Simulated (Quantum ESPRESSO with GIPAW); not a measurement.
# Sn2ClF3: from the crystal structure to its NMR spectrum

Aim: the magnetic shielding of every site in Sn2ClF3.

Main program and level: Quantum ESPRESSO with GIPAW 8.0dev (patched build); DFT, PBEsol, plane-wave PAW (pslibrary 1.0.0 recipes), scalar-relativistic, GIPAW; a patched development version of the program.

### 1. The starting structure

Symmetry: P2_13, No. 198, cubic system. The conventional cell has a = 7.796 Å, b = 7.796 Å, c = 7.796 Å, α = 90.00°, β = 90.00°, γ = 90.00°. Sn has 3 F at 2.19 Å and 3 Cl at 3.14 Å nearest. Nearest to Sn lie 3 F at 2.14 Å. Nearest to Cl lie 3 Sn at 3.14 Å and 6 F at 3.16 to 3.22 Å. F has 2 Sn at 2.14 to 2.19 Å nearest. Farther neighbours and most contacts between anions are not listed.

The cell is a computed entry of the Materials Project; it need not be the form that is stable at ambient conditions.

This structure had its atoms relaxed beforehand (DFT, PBEsol, plane-wave PAW (pslibrary 1.0.0 recipes), Quantum ESPRESSO with GIPAW), starting from the database entry, since shieldings follow bond lengths closely.

### 2. Ground state

First the ground state. The response equations take the occupied wavefunctions as exact, so conv_thr is set much tighter than for an energy. No empty states are asked for: the response is solved without them. The mesh has a spacing of 0.21 Å⁻¹ at most. The PAW files were made with ld1.x from the pslibrary 1.0.0 recipes, with GIPAW reconstruction switched on (the recipe of F slightly mended, as the packaged one fails to give a sound file).

The input, scf.in:

```
&control
  calculation = 'scf'
  prefix = 'x'
  outdir = './tmp/'
  pseudo_dir = './'
/
&system
  ibrav = 0
  nat = 24
  ntyp = 3
  ecutwfc = 55
  ecutrho = 330
  nbnd = 112
/
&electrons
  conv_thr = 1.0d-10
  mixing_beta = 0.7
  electron_maxstep = 100
/
ATOMIC_SPECIES
  Sn 118.710 Sn.pbesol-dn-kjpaw_psl.1.0.0-gipaw.UPF
  Cl 35.450 Cl.pbesol-n-kjpaw_psl.1.0.0-gipaw.UPF
  F 18.998 F.pbesol-n-kjpaw_psl.1.0.0-gipaw.UPF
CELL_PARAMETERS angstrom
  7.79623560 0.00000000 0.00000000
  0.00000000 7.79623560 0.00000000
  0.00000000 0.00000000 7.79623560
ATOMIC_POSITIONS crystal
  Sn 0.92919481 0.92919481 0.92919481
  Sn 0.42919481 0.57080519 0.07080519
  Sn 0.07080519 0.42919481 0.57080519
  Sn 0.57080519 0.07080519 0.42919481
  Sn 0.60289176 0.60289176 0.60289176
  Sn 0.89710824 0.39710824 0.10289176
  Sn 0.39710824 0.10289176 0.89710824
  Sn 0.10289176 0.89710824 0.39710824
  Cl 0.24157230 0.74157230 0.75842770
  Cl 0.75842770 0.24157230 0.74157230
  Cl 0.74157230 0.75842770 0.24157230
  Cl 0.25842770 0.25842770 0.25842770
  F 0.12211333 0.87005959 0.12420101
  F 0.37005959 0.37579899 0.87788667
  F 0.12994041 0.62420101 0.37788667
  F 0.62994041 0.87579899 0.62211333
  F 0.87005959 0.12420101 0.12211333
  F 0.62211333 0.62994041 0.87579899
  F 0.87788667 0.37005959 0.37579899
  F 0.37788667 0.12994041 0.62420101
  F 0.12420101 0.12211333 0.87005959
  F 0.62420101 0.37788667 0.12994041
  F 0.87579899 0.62211333 0.62994041
  F 0.37579899 0.87788667 0.37005959
K_POINTS automatic
  4 4 4 1 1 1
```

The run is started by

```sh
mpirun -np 4 pw.x -nk 4 -in scf.in > scf.out
```

What it wrote:

```text
using ibrav=0 with symmetry is DISCOURAGED, use correct ibrav instead

     bravais-lattice index     =            0
     lattice parameter (alat)  =      14.7328  a.u.
     unit-cell volume          =    3197.8012 (a.u.)^3
     number of atoms/cell      =           24
     number of atomic types    =            3
     number of electrons       =       224.00
     number of Kohn-Sham states=          112
     kinetic-energy cutoff     =      55.0000  Ry
     charge density cutoff     =     330.0000  Ry
     scf convergence threshold =      1.0E-10
     mixing beta               =       0.7000
     number of iterations used =            8  plain     mixing
     Exchange-correlation= SLA-PW-PSX-PSC
                           (   1   4  10   8   0   0   0)
[...]
Sn               14.00   118.71000     Sn( 1.00)
     Cl                7.00    35.45000     Cl( 1.00)
     F                 7.00    18.99800     F ( 1.00)

     12 Sym. Ops. (no inversion) found ( 9 have fractional translation)
[...]
number of k points=     4
[...]
Dense  grid:   324157 G-vectors     FFT dimensions: (  90,  90,  90)

     Smooth grid:   176309 G-vectors     FFT dimensions: (  72,  72,  72)

     Check: negative core charge=   -0.000002

     Initial potential from superposition of free atoms

     starting charge     223.9899, renormalised to     224.0000
     Starting wfcs are  136 randomized atomic wfcs

     Self-consistent Calculation

     iteration #  1     ecut=    55.00 Ry     beta= 0.70
     Davidson diagonalization with overlap
     ethr =  1.00E-02,  avg # of iterations =  1.0

     total energy              =   -4509.36497548 Ry
     estimated scf accuracy    <       2.67846193 Ry

     iteration #  2     ecut=    55.00 Ry     beta= 0.70
     Davidson diagonalization with overlap
     ethr =  1.20E-03,  avg # of iterations =  3.0

     total energy              =   -4510.05805970 Ry
     estimated scf accuracy    <       3.73980996 Ry

     iteration #  3     ecut=    55.00 Ry     beta= 0.70
     Davidson diagonalization with overlap
     ethr =  1.20E-03,  avg # of iterations =  3.0

     total energy              =   -4510.71050285 Ry
     estimated scf accuracy    <       0.04489487 Ry

[...]
total energy              =   -4510.74798585 Ry
[...]
iteration # 12     ecut=    55.00 Ry     beta= 0.70
     Davidson diagonalization with overlap
     ethr =  1.77E-12,  avg # of iterations =  2.0

     total energy              =   -4510.74798585 Ry
     estimated scf accuracy    <          5.2E-10 Ry

     iteration # 13     ecut=    55.00 Ry     beta= 0.70
     Davidson diagonalization with overlap
     ethr =  2.31E-13,  avg # of iterations =  3.0

     End of self-consistent calculation
     [one-electron energies left out]

!    total energy              =   -4510.74798585 Ry
     total all-electron energy =   -104871.999199 Ry
     estimated scf accuracy    <          5.7E-11 Ry

     The total energy is the sum of the following terms:
     one-electron contribution =    -931.51475221 Ry
     hartree contribution      =     613.63442900 Ry
     xc contribution           =    -536.76147149 Ry
     ewald contribution        =   -1143.55665747 Ry
     one-center paw contrib.   =   -2512.54953368 Ry

     convergence has been achieved in  13 iterations
[...]
JOB DONE.
```

Run time: 2.2 min. Hardware: 4 MPI ranks of Arm Neoverse V2, shared host; peak memory 2.4 GiB.

It converged in 13 cycles to an estimated accuracy of 6e-11 Ry, on 4 irreducible k-points.

### 3. Shieldings

The job finds the current that a weak uniform field induces (applied as a long wave, q_gipaw) and the field that this current makes at each nucleus. On atoms with p or d valence electrons much of the paramagnetic part arises close to the nucleus, where the PAW partial waves rebuild the true states. pawproj makes the reconstruction use the PAW data sets' own projectors.

The input, nmr.in:

```
&inputgipaw
  job = 'nmr'
  prefix = 'x'
  tmp_dir = './tmp/'
  restart_mode = 'from_scratch'
  verbosity = 'low'
  q_gipaw = 0.01
  spline_ps = .true.
  conv_threshold = 1.0d-11
  use_nmr_macroscopic_shape = .false.
  pawproj(1) = .true.
  pawproj(2) = .true.
  pawproj(3) = .true.
/
```

The run is started by

```sh
mpirun -np 4 gipaw.x -in nmr.in > nmr.out
```

What it wrote:

```text
[banner, memory and clock lines left out]
[a note of our patched build left out]

     Parallelizing q-star over 1 images

     IMPORTANT: XC functional enforced from input :
     Exchange-correlation= PBESOL
                           (   1   4  10   8   0   0   0)
     Any further DFT definition will be discarded
     Please, verify this is what you really want

     Check: negative core charge=   -0.000002
[...]
alpha_pv=     45.5280 eV

     spline_ps is .false., expect some extrapolation errors

     q-space interpolation up to    66.00 Rydberg

     GIPAW job: nmr
     NMR macroscopic correction: no
[...]
Computing the magnetic susceptibility     isolve=0    ethr=  0.1000E-10
     Starting from scratch
     k-point #    1 of     4      pool #  1    cpu time:       2.7
[...]
End of magnetic susceptibility calculation

     f-sum rule (1st term):
          -189.1387          0.0000          0.0000
             0.0000       -189.1387          0.0000
             0.0000          0.0000       -189.1387

     f-sum rule (2nd term):
            -4.9544          0.0000          0.0000
             0.0000         -4.9544          0.0000
             0.0000          0.0000         -4.9544

     f-sum rule (should be  -194.0580):
          -194.0931          0.0000          0.0000
             0.0000       -194.0931          0.0000
             0.0000          0.0000       -194.0931

[... susceptibilities left out ...]
     Contributions to the NMR chemical shifts: -------------------------------

     Macroscopic shape contribution in ppm:                    0.00
             0.0000          0.0000          0.0000
             0.0000          0.0000          0.0000
             0.0000          0.0000          0.0000

     Core contribution in ppm:

     Atom  1  Sn  pos: (  0.929195  0.929195  0.929195)  core sigma:        5052.50
     Atom  2  Sn  pos: (  0.429195  0.570805  0.070805)  core sigma:        5052.50
     Atom  3  Sn  pos: (  0.070805  0.429195  0.570805)  core sigma:        5052.50
     Atom  4  Sn  pos: (  0.570805  0.070805  0.429195)  core sigma:        5052.50
     Atom  5  Sn  pos: (  0.602892  0.602892  0.602892)  core sigma:        5052.50
     Atom  6  Sn  pos: (  0.897108  0.397108  0.102892)  core sigma:        5052.50
     Atom  7  Sn  pos: (  0.397108  0.102892  0.897108)  core sigma:        5052.50
     Atom  8  Sn  pos: (  0.102892  0.897108  0.397108)  core sigma:        5052.50
     Atom  9  Cl  pos: (  0.241572  0.741572  0.758428)  core sigma:        1049.87
     Atom 10  Cl  pos: (  0.758428  0.241572  0.741572)  core sigma:        1049.87
     Atom 11  Cl  pos: (  0.741572  0.758428  0.241572)  core sigma:        1049.87
     Atom 12  Cl  pos: (  0.258428  0.258428  0.258428)  core sigma:        1049.87
     Atom 13  F   pos: (  0.122113  0.870060  0.124201)  core sigma:         305.83
     Atom 14  F   pos: (  0.370060  0.375799  0.877887)  core sigma:         305.83
     Atom 15  F   pos: (  0.129940  0.624201  0.377887)  core sigma:         305.83
     Atom 16  F   pos: (  0.629940  0.875799  0.622113)  core sigma:         305.83
     Atom 17  F   pos: (  0.870060  0.124201  0.122113)  core sigma:         305.83
     Atom 18  F   pos: (  0.622113  0.629940  0.875799)  core sigma:         305.83
     Atom 19  F   pos: (  0.877887  0.370060  0.375799)  core sigma:         305.83
     Atom 20  F   pos: (  0.377887  0.129940  0.624201)  core sigma:         305.83
     Atom 21  F   pos: (  0.124201  0.122113  0.870060)  core sigma:         305.83
     Atom 22  F   pos: (  0.624201  0.377887  0.129940)  core sigma:         305.83
     Atom 23  F   pos: (  0.875799  0.622113  0.629940)  core sigma:         305.83
     Atom 24  F   pos: (  0.375799  0.877887  0.370060)  core sigma:         305.83

     Bare contribution in ppm:

     Atom  1  Sn  pos: (  0.929195  0.929195  0.929195)  bare sigma:         105.74
[...]
Atom  2  Sn  pos: (  0.429195  0.570805  0.070805)  bare sigma:         105.74
[...]
Atom  3  Sn  pos: (  0.070805  0.429195  0.570805)  bare sigma:         105.74
[...]
Atom  4  Sn  pos: (  0.570805  0.070805  0.429195)  bare sigma:         105.74
[...]
Atom  5  Sn  pos: (  0.602892  0.602892  0.602892)  bare sigma:         105.56
[...]
Atom  6  Sn  pos: (  0.897108  0.397108  0.102892)  bare sigma:         105.56
[...]
Atom  7  Sn  pos: (  0.397108  0.102892  0.897108)  bare sigma:         105.56
[...]
Atom  8  Sn  pos: (  0.102892  0.897108  0.397108)  bare sigma:         105.56
[...]
Atom  9  Cl  pos: (  0.241572  0.741572  0.758428)  bare sigma:          42.44
[...]
Atom 10  Cl  pos: (  0.758428  0.241572  0.741572)  bare sigma:          42.44
[...]
Atom 11  Cl  pos: (  0.741572  0.758428  0.241572)  bare sigma:          42.44
[...]
Atom 12  Cl  pos: (  0.258428  0.258428  0.258428)  bare sigma:          42.44
[...]
Atom 13  F   pos: (  0.122113  0.870060  0.124201)  bare sigma:          65.58
[...]
Paramagnetic US L_R Q_R contribution in ppm:

     Atom  1  Sn  pos: (  0.929195  0.929195  0.929195)  para_lq sigma:       -2222.03
[...]
Atom  2  Sn  pos: (  0.429195  0.570805  0.070805)  para_lq sigma:       -2222.03
[...]
Atom  3  Sn  pos: (  0.070805  0.429195  0.570805)  para_lq sigma:       -2222.03
[...]
Atom  4  Sn  pos: (  0.570805  0.070805  0.429195)  para_lq sigma:       -2222.03
[...]
Atom  5  Sn  pos: (  0.602892  0.602892  0.602892)  para_lq sigma:       -2228.00
[...]
Atom  6  Sn  pos: (  0.897108  0.397108  0.102892)  para_lq sigma:       -2228.00
[...]
Atom  7  Sn  pos: (  0.397108  0.102892  0.897108)  para_lq sigma:       -2228.00
[...]
Atom  8  Sn  pos: (  0.102892  0.897108  0.397108)  para_lq sigma:       -2228.00
[...]
Atom  9  Cl  pos: (  0.241572  0.741572  0.758428)  para_lq sigma:         165.35
[...]
Atom 10  Cl  pos: (  0.758428  0.241572  0.741572)  para_lq sigma:         165.35
[...]
Atom 11  Cl  pos: (  0.741572  0.758428  0.241572)  para_lq sigma:         165.35
[...]
Atom 12  Cl  pos: (  0.258428  0.258428  0.258428)  para_lq sigma:         165.35
[...]
Atom 13  F   pos: (  0.122113  0.870060  0.124201)  para_lq sigma:        -327.25
[...]
Atom 14  F   pos: (  0.370060  0.375799  0.877887)  para_lq sigma:        -327.25
[...]
Atom 15  F   pos: (  0.129940  0.624201  0.377887)  para_lq sigma:        -327.25
[...]
Atom 16  F   pos: (  0.629940  0.875799  0.622113)  para_lq sigma:        -327.25
[...]
Atom 17  F   pos: (  0.870060  0.124201  0.122113)  para_lq sigma:        -327.25
[...]
Atom 18  F   pos: (  0.622113  0.629940  0.875799)  para_lq sigma:        -327.25
[...]
Atom 19  F   pos: (  0.877887  0.370060  0.375799)  para_lq sigma:        -327.25
[...]
Atom 20  F   pos: (  0.377887  0.129940  0.624201)  para_lq sigma:        -327.25
[...]
Atom 21  F   pos: (  0.124201  0.122113  0.870060)  para_lq sigma:        -327.25
[...]
Atom 22  F   pos: (  0.624201  0.377887  0.129940)  para_lq sigma:        -327.25
[...]
Atom 23  F   pos: (  0.875799  0.622113  0.629940)  para_lq sigma:        -327.25
[...]
Atom 24  F   pos: (  0.375799  0.877887  0.370060)  para_lq sigma:        -327.25
[...]
Total NMR chemical shifts in ppm: ---------------------------------------
     (adopting the Simpson convention for anisotropy and asymmetry)-----------

     Atom  1  Sn  pos: (  0.929195  0.929195  0.929195)  Total sigma:        3564.41
          3564.4090        120.5482         90.7494
            90.7494       3564.4090        120.5482
           120.5482         90.7494       3564.4090

     Sn      1    anisotropy:    316.95    eta:    0.0000
[...]
Atom  2  Sn  pos: (  0.429195  0.570805  0.070805)  Total sigma:        3564.41
[... its tensor is left out ...]
     Atom  3  Sn  pos: (  0.070805  0.429195  0.570805)  Total sigma:        3564.41
[... its tensor is left out ...]
     Atom  4  Sn  pos: (  0.570805  0.070805  0.429195)  Total sigma:        3564.41
[... its tensor is left out ...]
     Atom  5  Sn  pos: (  0.602892  0.602892  0.602892)  Total sigma:        3500.45
          3500.4473        195.2651        171.4622
           171.4622       3500.4473        195.2651
           195.2651        171.4622       3500.4473

     Sn      5    anisotropy:    550.09    eta:    0.0000
[...]
Atom  6  Sn  pos: (  0.897108  0.397108  0.102892)  Total sigma:        3500.45
[... its tensor is left out ...]
     Atom  7  Sn  pos: (  0.397108  0.102892  0.897108)  Total sigma:        3500.45
[... its tensor is left out ...]
     Atom  8  Sn  pos: (  0.102892  0.897108  0.397108)  Total sigma:        3500.45
[... its tensor is left out ...]
     Atom  9  Cl  pos: (  0.241572  0.741572  0.758428)  Total sigma:         543.11
           543.1068        -35.6525         14.1779
           -14.1779        543.1068         35.6525
            35.6525         14.1779        543.1068

     Cl      9    anisotropy:    -74.75    eta:    0.0000
[...]
Atom 10  Cl  pos: (  0.758428  0.241572  0.741572)  Total sigma:         543.11
[... its tensor is left out ...]
     Atom 11  Cl  pos: (  0.741572  0.758428  0.241572)  Total sigma:         543.11
[... its tensor is left out ...]
     Atom 12  Cl  pos: (  0.258428  0.258428  0.258428)  Total sigma:         543.11
[... its tensor is left out ...]
     Atom 13  F   pos: (  0.122113  0.870060  0.124201)  Total sigma:         165.70
           150.0925         -5.8780         30.5528
            -5.4363        126.0129         -0.1220
            25.1525         13.4871        221.0081

     F      13    anisotropy:     97.69    eta:    0.3223
[...]
Atom 14  F   pos: (  0.370060  0.375799  0.877887)  Total sigma:         165.70
[... its tensor is left out ...]
     Atom 15  F   pos: (  0.129940  0.624201  0.377887)  Total sigma:         165.70
[... its tensor is left out ...]
     Atom 16  F   pos: (  0.629940  0.875799  0.622113)  Total sigma:         165.70
[... its tensor is left out ...]
     Atom 17  F   pos: (  0.870060  0.124201  0.122113)  Total sigma:         165.70
[... its tensor is left out ...]
     Atom 18  F   pos: (  0.622113  0.629940  0.875799)  Total sigma:         165.70
[... its tensor is left out ...]
     Atom 19  F   pos: (  0.877887  0.370060  0.375799)  Total sigma:         165.70
[... its tensor is left out ...]
     Atom 20  F   pos: (  0.377887  0.129940  0.624201)  Total sigma:         165.70
[... its tensor is left out ...]
     Atom 21  F   pos: (  0.124201  0.122113  0.870060)  Total sigma:         165.70
[... its tensor is left out ...]
     Atom 22  F   pos: (  0.624201  0.377887  0.129940)  Total sigma:         165.70
[... its tensor is left out ...]
     Atom 23  F   pos: (  0.875799  0.622113  0.629940)  Total sigma:         165.70
[... its tensor is left out ...]
     Atom 24  F   pos: (  0.375799  0.877887  0.370060)  Total sigma:         165.70
[... its tensor is left out ...]
```

Wall time 32 min (4 MPI ranks); peak memory 2.2 GiB.

(Continued in part 2 of 2.)

[Banner, clock, file and message-heading lines were taken out of the pw.x and gipaw.x logs.]

[Logs are printed without paths, hosts, clocks, repeated set-up lines and the standing remarks that a program may print on its own settings, such as how far it seeks lower states.]

[Hosts, paths, dates, database ids (printed as entryN), source tags and the programs' standing remarks are cut or masked in the printed files.]

[Where no reference line passes its bar on scatter, no shift is given, so a measured shift of this compound may stand uncompared.]
